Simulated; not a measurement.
## Si3N4 (P6_3/m): Sc_Si, q = −1

Wanted: the geometry of Sc_Si at charge −1 in Si3N4 (P6_3/m), and the states that it brings. We take a cell of 126 host atoms with 1 Si taken out and 1 Sc put in.

Method: plane-wave PAW DFT, PBEsol; relaxation and single points of a defect supercell at fixed charge in a uniform background.

## (1) Starting point

The cell holds 126 atoms: 53 Si, 72 N and 1 Sc. Its edges and angles: a = 13.206 Å, b = 13.206 Å, c = 8.731 Å, α = 90.0°, β = 90.0°, γ = 120.0°. It derives from Si3N4 (space group P6_3/m). Nearest the centre at fractional (0.353, 0.473, 0.583): Sc44 at 0.00 Å, N62 at 1.73 Å, N113 at 1.74 Å, N71 at 1.74 Å, N67 at 1.74 Å, Si86 at 2.91 Å, Si2 at 2.91 Å, Si56 at 3.00 Å. The cell carries charge −1.

Known beforehand: the electronic dielectric constant, (4.29, 4.29, 4.37), and the static one, (8.29, 8.29, 8.25), from a response run on this crystal (DFPT, PBEsol) at that run's own cell.

The cell's shortest repeat is 8.7 Å.

## (2) Geometry, PBEsol

Each atom starts 0.05 Å or so off its site in a random direction: a symmetric start keeps its symmetry, and would miss off-centre moves and Jahn–Teller distortions. Forces are taken at one point at (¼, ¼, ¼). The cell holds 1 electron more than the neutral one, with a uniform background that keeps it neutral on the whole.

The input, qm1.relax/input.yaml:

```yaml
crystal:
  lattice:
    - [11.43668588, 6.60297367, 0.0]
    - [-11.43668588, 6.60297367, 0.0]
    - [0.0, 0.0, 8.73076733]
  atoms:
    - { symbol: Si, position: [0.01950046, 0.80655545, 0.25] }
    - { symbol: Si, position: [0.3528338, 0.47322211, 0.25] }
    - { symbol: Si, position: [0.68616713, 0.13988878, 0.25] }
    - { symbol: Si, position: [0.21294502, 0.01950046, 0.08333333] }
    - { symbol: Si, position: [0.54627835, 0.68616713, 0.08333333] }
    - { symbol: Si, position: [0.87961168, 0.3528338, 0.08333333] }
    - { symbol: Si, position: [0.13988878, 0.45372165, 0.08333333] }
    - { symbol: Si, position: [0.47322211, 0.12038832, 0.08333333] }
    - { symbol: Si, position: [0.80655545, 0.78705498, 0.08333333] }
    - { symbol: Si, position: [0.19344455, 0.21294502, 0.25] }
    - { symbol: Si, position: [0.52677789, 0.87961168, 0.25] }
    - { symbol: Si, position: [0.86011122, 0.54627835, 0.25] }
    - { symbol: Si, position: [0.12038832, 0.6471662, 0.25] }
    - { symbol: Si, position: [0.45372165, 0.31383287, 0.25] }
    - { symbol: Si, position: [0.78705498, 0.98049954, 0.25] }
    - { symbol: Si, position: [0.31383287, 0.86011122, 0.08333333] }
    - { symbol: Si, position: [0.6471662, 0.52677789, 0.08333333] }
    - { symbol: Si, position: [0.98049954, 0.19344455, 0.08333333] }
    - { symbol: "N", position: [0.0, 0.66666667, 0.25] }
    - { symbol: "N", position: [0.33333333, 0.33333333, 0.25] }
    - { symbol: "N", position: [0.66666667, 0.0, 0.25] }
    - { symbol: "N", position: [0.0, 0.33333333, 0.08333333] }
    - { symbol: "N", position: [0.33333333, 0.0, 0.08333333] }
    - { symbol: "N", position: [0.66666667, 0.66666667, 0.08333333] }
    - { symbol: "N", position: [0.21345843, 0.45653274, 0.25] }
    - { symbol: "N", position: [0.54679176, 0.12319941, 0.25] }
    - { symbol: "N", position: [0.8801251, 0.78986608, 0.25] }
    - { symbol: "N", position: [0.09025902, 0.8801251, 0.08333333] }
    - { symbol: "N", position: [0.42359235, 0.54679176, 0.08333333] }
    - { symbol: "N", position: [0.75692569, 0.21345843, 0.08333333] }
    - { symbol: "N", position: [0.12319941, 0.57640765, 0.08333333] }
    - { symbol: "N", position: [0.45653274, 0.24307431, 0.08333333] }
    - { symbol: "N", position: [0.78986608, 0.90974098, 0.08333333] }
    - { symbol: "N", position: [0.21013392, 0.09025902, 0.25] }
    - { symbol: "N", position: [0.54346726, 0.75692569, 0.25] }
    - { symbol: "N", position: [0.87680059, 0.42359235, 0.25] }
    - { symbol: "N", position: [0.1198749, 0.21013392, 0.08333333] }
    - { symbol: "N", position: [0.45320824, 0.87680059, 0.08333333] }
    - { symbol: "N", position: [0.78654157, 0.54346726, 0.08333333] }
    - { symbol: "N", position: [0.24307431, 0.78654157, 0.25] }
    - { symbol: "N", position: [0.57640765, 0.45320824, 0.25] }
    - { symbol: "N", position: [0.90974098, 0.1198749, 0.25] }
    - { symbol: Si, position: [0.01950046, 0.80655545, 0.58333333] }
    - { symbol: Sc, position: [0.3528338, 0.47322211, 0.58333333] }
    - { symbol: Si, position: [0.68616713, 0.13988878, 0.58333333] }
    - { symbol: Si, position: [0.21294502, 0.01950046, 0.41666667] }
    - { symbol: Si, position: [0.54627835, 0.68616713, 0.41666667] }
    - { symbol: Si, position: [0.87961168, 0.3528338, 0.41666667] }
    - { symbol: Si, position: [0.13988878, 0.45372165, 0.41666667] }
    - { symbol: Si, position: [0.47322211, 0.12038832, 0.41666667] }
    - { symbol: Si, position: [0.80655545, 0.78705498, 0.41666667] }
    - { symbol: Si, position: [0.19344455, 0.21294502, 0.58333333] }
    - { symbol: Si, position: [0.52677789, 0.87961168, 0.58333333] }
    - { symbol: Si, position: [0.86011122, 0.54627835, 0.58333333] }
    - { symbol: Si, position: [0.12038832, 0.6471662, 0.58333333] }
    - { symbol: Si, position: [0.45372165, 0.31383287, 0.58333333] }
    - { symbol: Si, position: [0.78705498, 0.98049954, 0.58333333] }
    - { symbol: Si, position: [0.31383287, 0.86011122, 0.41666667] }
    - { symbol: Si, position: [0.6471662, 0.52677789, 0.41666667] }
    - { symbol: Si, position: [0.98049954, 0.19344455, 0.41666667] }
    - { symbol: "N", position: [0.0, 0.66666667, 0.58333333] }
    - { symbol: "N", position: [0.33333333, 0.33333333, 0.58333333] }
    - { symbol: "N", position: [0.66666667, 0.0, 0.58333333] }
    - { symbol: "N", position: [0.0, 0.33333333, 0.41666667] }
    - { symbol: "N", position: [0.33333333, 0.0, 0.41666667] }
    - { symbol: "N", position: [0.66666667, 0.66666667, 0.41666667] }
    - { symbol: "N", position: [0.21345843, 0.45653274, 0.58333333] }
    - { symbol: "N", position: [0.54679176, 0.12319941, 0.58333333] }
    - { symbol: "N", position: [0.8801251, 0.78986608, 0.58333333] }
    - { symbol: "N", position: [0.09025902, 0.8801251, 0.41666667] }
    - { symbol: "N", position: [0.42359235, 0.54679176, 0.41666667] }
    - { symbol: "N", position: [0.75692569, 0.21345843, 0.41666667] }
    - { symbol: "N", position: [0.12319941, 0.57640765, 0.41666667] }
    - { symbol: "N", position: [0.45653274, 0.24307431, 0.41666667] }
    - { symbol: "N", position: [0.78986608, 0.90974098, 0.41666667] }
    - { symbol: "N", position: [0.21013392, 0.09025902, 0.58333333] }
    - { symbol: "N", position: [0.54346726, 0.75692569, 0.58333333] }
    - { symbol: "N", position: [0.87680059, 0.42359235, 0.58333333] }
    - { symbol: "N", position: [0.1198749, 0.21013392, 0.41666667] }
    - { symbol: "N", position: [0.45320824, 0.87680059, 0.41666667] }
    - { symbol: "N", position: [0.78654157, 0.54346726, 0.41666667] }
    - { symbol: "N", position: [0.24307431, 0.78654157, 0.58333333] }
    - { symbol: "N", position: [0.57640765, 0.45320824, 0.58333333] }
    - { symbol: "N", position: [0.90974098, 0.1198749, 0.58333333] }
    - { symbol: Si, position: [0.01950046, 0.80655545, 0.91666667] }
    - { symbol: Si, position: [0.3528338, 0.47322211, 0.91666667] }
    - { symbol: Si, position: [0.68616713, 0.13988878, 0.91666667] }
    - { symbol: Si, position: [0.21294502, 0.01950046, 0.75] }
    - { symbol: Si, position: [0.54627835, 0.68616713, 0.75] }
    - { symbol: Si, position: [0.87961168, 0.3528338, 0.75] }
    - { symbol: Si, position: [0.13988878, 0.45372165, 0.75] }
    - { symbol: Si, position: [0.47322211, 0.12038832, 0.75] }
    - { symbol: Si, position: [0.80655545, 0.78705498, 0.75] }
    - { symbol: Si, position: [0.19344455, 0.21294502, 0.91666667] }
    - { symbol: Si, position: [0.52677789, 0.87961168, 0.91666667] }
    - { symbol: Si, position: [0.86011122, 0.54627835, 0.91666667] }
    - { symbol: Si, position: [0.12038832, 0.6471662, 0.91666667] }
    - { symbol: Si, position: [0.45372165, 0.31383287, 0.91666667] }
    - { symbol: Si, position: [0.78705498, 0.98049954, 0.91666667] }
    - { symbol: Si, position: [0.31383287, 0.86011122, 0.75] }
    - { symbol: Si, position: [0.6471662, 0.52677789, 0.75] }
    - { symbol: Si, position: [0.98049954, 0.19344455, 0.75] }
    - { symbol: "N", position: [0.0, 0.66666667, 0.91666667] }
    - { symbol: "N", position: [0.33333333, 0.33333333, 0.91666667] }
    - { symbol: "N", position: [0.66666667, 0.0, 0.91666667] }
    - { symbol: "N", position: [0.0, 0.33333333, 0.75] }
    - { symbol: "N", position: [0.33333333, 0.0, 0.75] }
    - { symbol: "N", position: [0.66666667, 0.66666667, 0.75] }
    - { symbol: "N", position: [0.21345843, 0.45653274, 0.91666667] }
    - { symbol: "N", position: [0.54679176, 0.12319941, 0.91666667] }
    - { symbol: "N", position: [0.8801251, 0.78986608, 0.91666667] }
    - { symbol: "N", position: [0.09025902, 0.8801251, 0.75] }
    - { symbol: "N", position: [0.42359235, 0.54679176, 0.75] }
    - { symbol: "N", position: [0.75692569, 0.21345843, 0.75] }
    - { symbol: "N", position: [0.12319941, 0.57640765, 0.75] }
    - { symbol: "N", position: [0.45653274, 0.24307431, 0.75] }
    - { symbol: "N", position: [0.78986608, 0.90974098, 0.75] }
    - { symbol: "N", position: [0.21013392, 0.09025902, 0.91666667] }
    - { symbol: "N", position: [0.54346726, 0.75692569, 0.91666667] }
    - { symbol: "N", position: [0.87680059, 0.42359235, 0.91666667] }
    - { symbol: "N", position: [0.1198749, 0.21013392, 0.75] }
    - { symbol: "N", position: [0.45320824, 0.87680059, 0.75] }
    - { symbol: "N", position: [0.78654157, 0.54346726, 0.75] }
    - { symbol: "N", position: [0.24307431, 0.78654157, 0.91666667] }
    - { symbol: "N", position: [0.57640765, 0.45320824, 0.91666667] }
    - { symbol: "N", position: [0.90974098, 0.1198749, 0.91666667] }
  host:
    repeats: [1, 1, 3]
    atoms:
      - { symbol: Si, position: [0.01950046, 0.80655545, 0.75] }
      - { symbol: Si, position: [0.3528338, 0.47322211, 0.75] }
      # ... 40 more atoms of the perfect host
total_charge: -1
basis:
  ecutwfc: 420
  xc_grid: 2
hamiltonian:
  xc: pbesol
  pseudopotentials: { kind: paw, paw: { folder: soft_1 }, xc_functional: pbe }
kpoints:
  mp_grid: { grid: [1, 1, 1], shift: [0.25, 0.25, 0.25] }
scf:
  occupations: { method: fixed }
  max_iter: 100
output:
  forces: true
  charged_corrections:
    epsilon: [4.29, 4.29, 4.37]
    static_epsilon: [8.29, 8.29, 8.25]
    defect_position: [0.352834, 0.473222, 0.583333]
relax:
  f_tol: 0.02
  max_steps: 80
  random_displacement: { amplitude: 0.05, seed: 2226 }
checkpoint:
  write: "../qm1.relax.run"
  compress: false
  write_wavefunctions: true
  write_every: 100000
```

Command:

```console
$ dft run input.yaml --threads 8 --pin off --max-ram 15073MiB --backend cpu --events-out ev --progress --plain --runs-dir out
```

Numbers of over 12 decimals in the logs are rounded to 6 here.

The log of the run:

```text
[... repeated set-up lines and file paths are left out, and long positions are rounded to six places ...]
Engine: dft, aarch64-unknown-linux-gnu
Pseudopotentials: kind: paw
Pseudopotential: Si, paw, valence charge 4, recommended cutoff 420 eV (normal), soft_1/Si.paw
Pseudopotential: N, paw, valence charge 5, recommended cutoff 420 eV (normal), soft_1/N.paw
Pseudopotential: Sc, paw, valence charge 11, recommended cutoff 420 eV (normal), soft_1/Sc.paw
Functional definition: PBEsol
  exchange = pbesol_x
  correlation = pbesol_c
Crystal: 126 atoms, lattice volume = 1318.628 Å³
Basis set: ecut = 420 eV, 25805 PW (Γ), exchange–correlation on 180×180×120 points (8 copies of the dense FFT grid, shifted against one another)
Bands: 418, of which v1, the nominal top of the filled ones, is band 292 counted from 1 (291 counted from 0)
Symmetry: 1 space group operations
k-points: 1
Non-local potential: Si, projectors of the file, l = 0: 2, l = 1: 2, l = 2: 1
Non-local potential: N, projectors of the file, l = 0: 2, l = 1: 2, l = 2: 1
Non-local potential: Sc, projectors of the file, l = 0: 3, l = 1: 2, l = 2: 3, l = 3: 1
PAW form: soft (Blöchl's): semilocal exchange-correlation on the pseudo side does not see the compensation charge
PAW frozen core: Si, regenerated for the run's functional, and the local potential with it (the file was generated under x = pbe(κ = 0.804, μ = 0.219515), c = pbe(β = 0.066725))
PAW frozen core: N, regenerated for the run's functional, and the local potential with it (the file was generated under x = pbe(κ = 0.804, μ = 0.219515), c = pbe(β = 0.066725))
PAW frozen core: Sc, regenerated for the run's functional, and the local potential with it (the file was generated under x = pbe(κ = 0.804, μ = 0.219515), c = pbe(β = 0.066725))
PAW one-centre angular grid: Si, 110 points (default); XC on 64 Gauss nodes
PAW one-centre angular grid: N, 110 points (default); XC on 64 Gauss nodes
PAW one-centre angular grid: Sc, 590 points (default); XC on 64 Gauss nodes
Initial density: superposition of atomic densities (chi_scale 0.1, normalization cell, long waves kept (reshape's long-wave potential 0.30 eV rms))
Initial wavefunctions: pseudopotential atomic-orbital guess
Functional: x = pbesol(κ = 0.804, μ = 0.123457), c = pbesol(β = 0.046)
SCF iter   1: F=—  HF=-62538.526589 eV  |F-HF|=—  |Δ(HF+E_count)|=         —  Δρ=1.48e-1  dr2=3.29e2  ethr=3.10e-3  ⟨swp⟩=6.0  Hψ=1649  notcnv=0  defer=124
preconditioner: auto → Resta (q_TF=auto, 2.382 Å⁻¹)  ε∞=3.6  [insulator: Δε(μ)=1.996 eV  Ē_g=15.134 eV  n_scr=282 (ndim 8)  ℏωp=24.5 eV  f_vac=0.009  ε∞_Penn≈3.6]
SCF iter   2: F=—  HF=-62439.356451 eV  |F-HF|=—  |Δ(HF+E_count)|=    9.92e1  Δρ=4.87e-2  dr2=2.17e1  ethr=3.10e-3  ⟨swp⟩=4.0  Hψ=946  notcnv=0  defer=123
SCF iter   3: F=—  HF=-62434.983397 eV  |F-HF|=—  |Δ(HF+E_count)|=    4.37e0  Δρ=2.34e-2  dr2=4.20e0  ethr=3.10e-3  ⟨swp⟩=3.0  Hψ=435  notcnv=0  defer=124
SCF iter   4: F=—  HF=-62434.365477 eV  |F-HF|=—  |Δ(HF+E_count)|=   6.18e-1  Δρ=4.82e-3  dr2=3.53e-1  ethr=7.18e-4  ⟨swp⟩=3.0  Hψ=523  notcnv=0  defer=124
SCF iter   5: F=—  HF=-62434.322295 eV  |F-HF|=—  |Δ(HF+E_count)|=   4.32e-2  Δρ=1.62e-3  dr2=3.90e-2  ethr=6.05e-5  ⟨swp⟩=3.0  Hψ=650  notcnv=0  defer=124
SCF iter   6: F=—  HF=-62434.340906 eV  |F-HF|=—  |Δ(HF+E_count)|=   1.86e-2  Δρ=5.46e-4  dr2=5.94e-3  ethr=6.68e-6  ⟨swp⟩=2.0  Hψ=590  notcnv=0  defer=124
SCF iter   7: F=—  HF=-62434.344743 eV  |F-HF|=—  |Δ(HF+E_count)|=   3.84e-3  Δρ=2.20e-4  dr2=9.00e-4  ethr=1.02e-6  ⟨swp⟩=2.0  Hψ=590  notcnv=0  defer=124
SCF iter   8: F=—  HF=-62434.345647 eV  |F-HF|=—  |Δ(HF+E_count)|=   9.04e-4  Δρ=9.88e-5  dr2=1.59e-4  ethr=1.54e-7  ⟨swp⟩=2.0  Hψ=587  notcnv=0  defer=124
SCF iter   9: F=—  HF=-62434.345799 eV  |F-HF|=—  |Δ(HF+E_count)|=   1.52e-4  Δρ=4.02e-5  dr2=2.53e-5  ethr=2.73e-8  ⟨swp⟩=2.0  Hψ=710  notcnv=0  defer=124
SCF iter  10: F=-62434.345811 eV  HF=-62434.345810 eV  |F-HF|=1.42e-6  |Δ(HF+E_count)|=   1.04e-5  Δρ=1.13e-5  dr2=1.77e-6  ethr=1.71e-9  ⟨swp⟩=5.0  Hψ=1227  notcnv=0
SCF 1 converged in 10 iterations: F = -62434.345811 eV  dr2 = 1.77e-6
  greatest PAW one-centre occupation: 0.998 electrons in one spin orbital (limit 2), on the Sc atom at site 43 (counted from 0), in its partial waves of l = 0
relax step   1: F+E_penalty+E_count = -62434.34581128 eV  Δ(F+E_penalty+E_count) = +0.000e0 eV  max|allowed force component| = 1.198e1 eV/Å  Δτ_max = 0.0000 Å  (10 SCF iters, dr2 threshold 1.00e-5 eV, accepted)
[... the SCF cycles and remarks between the steps are left out from here to the last step ...]
relax step   2: F+E_penalty+E_count = -62441.11943386 eV  Δ(F+E_penalty+E_count) = -6.774e0 eV  max|allowed force component| = 5.385e0 eV/Å  Δτ_max = 0.1587 Å  (6 SCF iters, dr2 threshold 1.00e-4 eV, accepted)
relax step   3: F+E_penalty+E_count = -62443.89749023 eV  Δ(F+E_penalty+E_count) = -2.778e0 eV  max|allowed force component| = 8.053e-1 eV/Å  Δτ_max = 0.1749 Å  (6 SCF iters, dr2 threshold 1.00e-4 eV, accepted)
relax step   4: F+E_penalty+E_count = -62443.97329943 eV  Δ(F+E_penalty+E_count) = -7.581e-2 eV  max|allowed force component| = 4.536e-1 eV/Å  Δτ_max = 0.0742 Å  (5 SCF iters, dr2 threshold 4.05e-5 eV, accepted)
relax step   5: F+E_penalty+E_count = -62444.01004685 eV  Δ(F+E_penalty+E_count) = -3.675e-2 eV  max|allowed force component| = 6.468e-2 eV/Å  Δτ_max = 0.0276 Å  (5 SCF iters, dr2 threshold 1.29e-5 eV, accepted)
relax step   6: F+E_penalty+E_count = -62444.01066822 eV  Δ(F+E_penalty+E_count) = -6.214e-4 eV  max|allowed force component| = 2.217e-2 eV/Å  Δτ_max = 0.0082 Å  (6 SCF iters, accepted)
SCF iter   1: F=—  HF=-62444.011545 eV  |F-HF|=—  |Δ(HF+E_count)|=         —  Δρ=1.19e-4  dr2=1.72e-4  ethr=2.62e-7  ⟨swp⟩=4.0  Hψ=796  notcnv=0  defer=124
SCF iter   2: F=—  HF=-62444.011498 eV  |F-HF|=—  |Δ(HF+E_count)|=   4.72e-5  Δρ=6.22e-5  dr2=4.30e-5  ethr=2.94e-8  ⟨swp⟩=2.0  Hψ=643  notcnv=0  defer=122
SCF iter   3: F=—  HF=-62444.010728 eV  |F-HF|=—  |Δ(HF+E_count)|=   7.70e-4  Δρ=1.81e-5  dr2=3.74e-6  ethr=7.37e-9  ⟨swp⟩=2.0  Hψ=586  notcnv=0  defer=122
SCF iter   4: F=—  HF=-62444.010727 eV  |F-HF|=—  |Δ(HF+E_count)|=   8.42e-7  Δρ=4.46e-6  dr2=1.70e-7  ethr=6.40e-10  ⟨swp⟩=2.0  Hψ=543  notcnv=0  defer=122
SCF iter   5: F=-62444.010727 eV  HF=-62444.010727 eV  |F-HF|=3.37e-9  |Δ(HF+E_count)|=   1.94e-8  Δρ=1.03e-6  dr2=1.47e-8  ethr=1.71e-11  ⟨swp⟩=4.0  Hψ=1225  notcnv=0
SCF 7 converged in 5 iterations: F = -62444.010727 eV  dr2 = 1.47e-8
relax step   7: F+E_penalty+E_count = -62444.01072697 eV  Δ(F+E_penalty+E_count) = -5.875e-5 eV  max|allowed force component| = 7.057e-3 eV/Å  Δτ_max = 0.0018 Å  (5 SCF iters, accepted)
NSCF: frozen V_eff on 1 k-points
the band table was solved once a step of the walk had ended and its energy, with any forces and stress, was formed, with the checks that follow a solve (2221 applications of the Hamiltonian). They found nothing against the state; [...]
SCF converged after 5 iterations
Free energy (F): -62444.010727 eV
Harris-Foulkes:  -62444.010727 eV  (|F-HF|=3.37e-9)
Internal energy: -62444.010727 eV  (E = F + TS)
E sigma→0 (E₀):  -62444.010727 eV
Fermi energy:    8.082870 eV
--- Per-component energies (eV) ---
  E_band       = 360.574586
  E_kinetic    = 12154.267447
  E_local      = -19289.570701  (includes V_loc(G=0)·N_el)
  E_nonlocal   = 3799.739044
  E_hartree    = 6838.987279
  E_xc         = -7420.473258
  E_vxc        = -8211.212588  (∫ρ·V_xc dr)
  E_paw        = -36266.714309  (= ΣΔE_a)
  E_vpaw       = -1770.687155  (= ΣTr[D̂ρ^β])
  E_aug_tail   = 0.064844  (compensation charges beyond the density's cutoff)
  E_ewald      = -22264.135931
  E_core_change = 3.824857  (= ΣΔE_core)
  E_smearing   = -0.000000  (= −TS)
  E_closure    = -0.000000  (closes the sum)
  E_deformation_potential = -16.399337  (in the stress; not in F)
  Σ components = -62444.010727   (vs F -62444.010727, Δ=0.00e0)
--- Forces (eV/Å), atoms counted from 1 ---
  atom   1  Si     0.00134004     0.00016750     0.00032831
  atom   2  Si    -0.00093367    -0.00048080     0.00020315
  [... 41 atoms left out ...]
  atom  44  Sc    -0.00119727     0.00092219     0.00026152
  [... 2 atoms left out ...]
  atom  47  Si    -0.00134364     0.00061310     0.00024214
  [... 4 atoms left out ...]
  atom  52  Si    -0.00112743    -0.00012163     0.00014564
  [... 3 atoms left out ...]
  atom  56  Si     0.00705676    -0.00460971    -0.00038949
  [... 5 atoms left out ...]
  atom  62  N     -0.00370097    -0.00121241     0.00066228
  [... 4 atoms left out ...]
  atom  67  N     -0.00149777    -0.00332464     0.00052354
  [... 3 atoms left out ...]
  atom  71  N      0.00159160    -0.00209335    -0.00108568
  [... 14 atoms left out ...]
  atom  86  Si    -0.00179039    -0.00004168    -0.00100300
  [... 26 atoms left out ...]
  atom 113  N      0.00262136    -0.00291795     0.00039533
  [... 13 atoms left out ...]
  max |Σ_I F_I| component: 9.21e-5 eV/Å
--- Charged-cell corrections in eV (Makov–Payne, q = -1.000 e, ε = [8.290, 8.290, 8.250]) ---
  F (periodic)     = -62444.010727  (uncorrected; the corrections below are reported, never added to it)
  E_corr1          = +0.218289  (monopole, q²α_M/2ε̄L, of the cell on which ε is isotropic)
  F Makov-Payne    = -62443.792437  (F + E_corr1; no measured alignment; for a localised charge, not one spread in a band: unchecked)
  no potential alignment in this run, which stands beside a crystal: run the host's input off dft write-host-input, and read the two finished runs by dft place-levels (neither reads a slab, a wire or a sheet, whose cell leaves a vacuum)
--- Band table (eV) ---
  k-point 0: bands = ["-38.4012", "-17.4504", "-17.4074", "-17.3127", [... 410 left out ...] "17.1310", "17.1599", "17.2188", "17.2385"]
--- Relaxed structure (7 steps of the walk, 7 accepted, 0 SCFs on fresh bases) ---
  F+E_penalty+E_count = -62444.01072697 eV   max|allowed force component| = 7.057e-3 eV/Å
  atoms:
    - { symbol: Si, position: [0.019184, 0.805612, 0.248781] }
    - { symbol: Si, position: [0.353685, 0.476481, 0.246924] }
    [... 41 atoms left out ...]
    - { symbol: Sc, position: [0.361915, 0.474601, 0.583354] }
    [... 2 atoms left out ...]
    - { symbol: Si, position: [0.552047, 0.691895, 0.411516] }
    [... 4 atoms left out ...]
    - { symbol: Si, position: [0.189286, 0.204421, 0.583377] }
    [... 3 atoms left out ...]
    - { symbol: Si, position: [0.453706, 0.308738, 0.583368] }
    [... 5 atoms left out ...]
    - { symbol: N, position: [0.328595, 0.310938, 0.583393] }
    [... 4 atoms left out ...]
    - { symbol: N, position: [0.201698, 0.454991, 0.583368] }
    [... 3 atoms left out ...]
    - { symbol: N, position: [0.436603, 0.557348, 0.392168] }
    [... 14 atoms left out ...]
    - { symbol: Si, position: [0.353675, 0.476484, 0.919814] }
    [... 26 atoms left out ...]
    - { symbol: N, position: [0.436547, 0.557382, 0.774565] }
    [... 13 atoms left out ...]
```

The job ended after 86 s (8 threads of Arm Neoverse V2, shared host; peak memory 3.2 GiB; 11 min of CPU time).

[end of part 1 of 2]

[Logs are printed without paths, hosts, clocks, repeated set-up lines and the standing remarks that a program may print on its own settings, such as how far it seeks lower states.]

[Hosts, paths, dates, database ids (printed as entryN), source tags and the programs' standing remarks are cut or masked in the printed files.]

[A defect's name tells the site on which it was built; relaxed atoms can leave that site.]

[For some hosts the program warned that the k-mesh of the response run may be too coarse for force constants and the static dielectric constant; such warnings are not shown here.]
